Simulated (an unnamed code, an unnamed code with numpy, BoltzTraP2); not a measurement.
# Strain and the band edges of MgO, part 2 of 2

Aim: how do the band edges of MgO move and split under small strains? The cell was relaxed beforehand at this level; its volume lies 0.8 % over that of the starting entry.

unnamed code; DFT PBEsol, scalar-relativistic, plane waves, PAW.

So far. Step 5 (Strained cell: uniform, -0.5 %): The pressure is 2.02 GPa. Step 5 (Strained cell: uniform, -0.5 %): The run ends at a pressure of 2.02 GPa.

## 8. Strained cell: along z, +0.5 %

A stretch along z gives the potentials and stresses for that axis.

The cell differs from the one that the last finished run ended in (a 3.476 → 3.494 Å, c 4.194 → 4.215 Å; other edges change by under 0.2 %).

The input, input.yaml:

```yaml
crystal:
  lattice:
    - [3.4939500481, 0.0, 0.0]
    - [-1.7469750241, 3.0258495012, 0.0]
    - [0.0, 0.0, 4.2149965358]
  atoms:
    - { symbol: Mg, position: [0.6666666667, 0.3333333333, 0.75] }
    - { symbol: Mg, position: [0.3333333333, 0.6666666667, 0.25] }
    - { symbol: O, position: [0.6666666667, 0.3333333333, 0.25] }
    - { symbol: O, position: [0.3333333333, 0.6666666667, 0.75] }
kpoints:
  mp_grid: { grid: [6, 6, 4] }
hamiltonian:
  xc: pbesol
scf:
  occupations: { method: gaussian, width: 0.01 }
  n_extra_bands: 7
output:
  forces: true
  stress: true
  eigenvalues: true
  eigenstates: { kpoints: [[0.0, 0.0, 0.0], [0.0, 0.0, 0.0]] }
  write_potential: true
  volumetric_format: npy
```

Launch:

```
$ dft run input.yaml --threads 2 --pin off --max-ram 5120MiB --backend cpu --events-out ev --progress --plain --runs-dir out
```

Numbers of over 12 decimals in the logs are rounded to 6 here.

Log:

```text
[...]
Crystal: 4 atoms, lattice volume = 44.562 Å³
Basis set: ecut = 420 eV, 861 PW (Γ), exchange–correlation on 48×48×60 points (8 copies of the dense FFT grid, shifted against one another)
Bands: 23, of which v1, the nominal top of the filled ones, is band 16 counted from 1 (15 counted from 0)
Symmetry: 24 space group operations
[...]
k-points: 21 of 144
[...]
k-point 0: bands = [... 12 lower, 4.2386, 5.1474, 5.1474, 5.9553, 9.1992, 15.2080, 17.8880, 18.3366, ... 3 higher]
  k-point 1: bands = [... 12 lower, 4.3623, 4.9599, 5.0052, 5.0052, 10.2922, 14.1810, 18.2146, 18.2146, ... 3 higher]
  k-point 2: bands = [... 12 lower, 4.6745, 4.6745, 4.6745, 4.6745, 12.2275, 12.2275, 18.6914, 18.6914, ... 3 higher]
  k-point 20: bands = [... 12 lower, 3.4710, 3.4710, 5.5681, 5.5681, 13.9121, 13.9121, 16.5779, 16.5779, ... 3 higher]
[key lines of the parts left out:]
SCF converged after 6 iterations
Free energy (F): -4951.481080 eV
Fermi energy:    7.577258 eV
P = ⅓ Tr σ = -0.6623 GPa (-6.623 kbar)
```

It took 1.5 s on 2 threads of Arm Neoverse N1, shared host; peak memory 0.31 GiB; 2.8 s of CPU time.

From the run's Fermi level; bands 1 to 16 are filled. Levels at the listed points:

| k1 | k2 | k3 | band 14 (eV) | band 15 (eV) | band 16 (eV) | band 17 (eV) | band 18 (eV) | band 19 (eV) |
| --- | --- | --- | --- | --- | --- | --- | --- | --- |
| 0 | 0 | 0 | -2.43 | -2.43 | -1.622 | 1.622 | 7.631 | 10.31 |
| 0 | 0 | 0 | -2.43 | -2.43 | -1.622 | 1.622 | 7.631 | 10.31 |

At this level the gap is 3.24 eV on the k-mesh of the self-consistent run, which can miss the band edges.

## 9. Strained cell: along z, -0.5 %

The opposite sign, so that central differences cancel the even orders.

The cell differs from the one that the last finished run ended in (c 4.215 → 4.173 Å).

Changes to input.yaml since step 8:

```diff
@@ -4,3 +4,3 @@
     - [-1.7469750241, 3.0258495012, 0.0]
-    - [0.0, 0.0, 4.2149965358]
+    - [0.0, 0.0, 4.1730562718]
   atoms:
```

Log:

```text
[...]
Crystal: 4 atoms, lattice volume = 44.118 Å³
Basis set: ecut = 420 eV, 835 PW (Γ), exchange–correlation on 48×48×60 points (8 copies of the dense FFT grid, shifted against one another)
Bands: 23, of which v1, the nominal top of the filled ones, is band 16 counted from 1 (15 counted from 0)
Symmetry: 24 space group operations
[...]
k-points: 21 of 144
[...]
k-point 0: bands = [... 12 lower, 4.3071, 5.2492, 5.2492, 6.0451, 9.3510, 15.4261, 18.1601, 18.4406, ... 3 higher]
  k-point 1: bands = [... 12 lower, 4.4348, 5.0463, 5.1015, 5.1015, 10.4426, 14.3765, 18.3090, 18.3090, ... 3 higher]
  k-point 2: bands = [... 12 lower, 4.7583, 4.7583, 4.7583, 4.7583, 12.3918, 12.3918, 18.7939, 18.7939, ... 3 higher]
  k-point 20: bands = [... 12 lower, 3.5566, 3.5566, 5.6735, 5.6735, 14.0455, 14.0455, 16.7962, 16.7962, ... 3 higher]
[key lines of the parts left out:]
SCF converged after 6 iterations
Free energy (F): -4951.481096 eV
Fermi energy:    7.698073 eV
P = ⅓ Tr σ = 0.7012 GPa (7.012 kbar)
```

Wall time 1.5 s (2 threads); peak memory 0.31 GiB; 2.7 s of CPU time.

From the run's Fermi level; bands 1 to 16 are filled. Levels at the listed points:

```
k1  k2  k3  band 14 (eV)  band 15 (eV)  band 16 (eV)  band 17 (eV)  band 18 (eV)  band 19 (eV)
 0   0   0        -2.449        -2.449        -1.653         1.653         7.728         10.46
 0   0   0        -2.449        -2.449        -1.653         1.653         7.728         10.46
```

The run ends at a pressure of 0.70 GPa.

## 10. Deformation potentials

Levels of different cells share no zero. Differences between bands need none; single edges are taken against the potential at the nuclei and a deep semicore band.

This step: DFT PBEsol, scalar-relativistic, plane waves, PAW (unnamed code with numpy post-processing).

Numbers from this step:

- conduction volume potential: -1.525 eV, from the deepest semicore band
- valence volume potential: 3.45 eV, from the deepest semicore band
- longitudinal constants: 182.5, 182.5, 258.5 GPa, along x, y and z of the run's Cartesian frame, ions relaxed
- modulus for uniform scaling (Voigt): 130.5 GPa
- bulk modulus: 130.2 GPa
- volume deformation potential of the gap: -4.975 eV, dE_gap/dlnV
- pressure coefficient of the gap: 37.7 meV/GPa

Central differences at +-0.005; hydro per unit volume strain; mean over a degenerate set; potential at the nuclei: smooth potential under a Gaussian of 0.2 Å, mean over atoms; neither reference gives absolute potentials. Deformation, by row:

```csv
strain,band,point,kx (Å⁻¹),ky (Å⁻¹),kz (Å⁻¹),"dE/d(strain), from the electrostatic potential at the nuclei (eV)",the same from the deepest semicore band (eV),lowest branch less the mean (eV),highest branch less the mean (eV)
hydro,conduction,Γ,0,0,0,-3.445,-1.525,-,-
hydro,valence,Γ,0,0,0,1.531,3.45,-,-
xx,conduction,Γ,0,0,0,-3.745,-1.791,-,-
xx,valence,Γ,0,0,0,0.616,2.57,-,-
zz,conduction,Γ,0,0,0,-2.852,-0.996,-,-
zz,valence,Γ,0,0,0,3.349,5.206,-,-
```

One per cent more volume, by uniform scaling, moves the gap of 3.27 eV by -50 meV.

## 11. Results

```json
{"conduction volume potential": "-1.525 eV, from the deepest semicore band", "valence volume potential": "3.45 eV, from the deepest semicore band", "longitudinal constants": "182.5, 182.5, 258.5 GPa, along x, y and z of the run's Cartesian frame, ions relaxed", "modulus for uniform scaling (Voigt)": "130.5 GPa", "bulk modulus": "130.2 GPa", "volume deformation potential of the gap": "-4.975 eV, dE_gap/dlnV", "pressure coefficient of the gap": "37.7 meV/GPa"}
```

In words: The gap changes by -4.97 eV per unit of uniform volume strain, and by 38 meV per GPa of hydrostatic pressure. Uniform shrinking of the cell opens the gap. Differences between bands need no reference. Shifts of a single edge depend on the reference, and neither one used here is absolute. Heavy hole masses rest on level differences of a few meV, which the changing plane-wave count disturbs at this cutoff; they can be off by a quarter.

[Launcher and loader lines and one remark on files are left out of these logs.]

[Logs are printed without paths, hosts, clocks, repeated set-up lines and the standing remarks that a program may print on its own settings, such as how far it seeks lower states.]

[Hosts, paths, dates, database ids (printed as entryN), source tags and the programs' standing remarks are cut or masked in the printed files.]
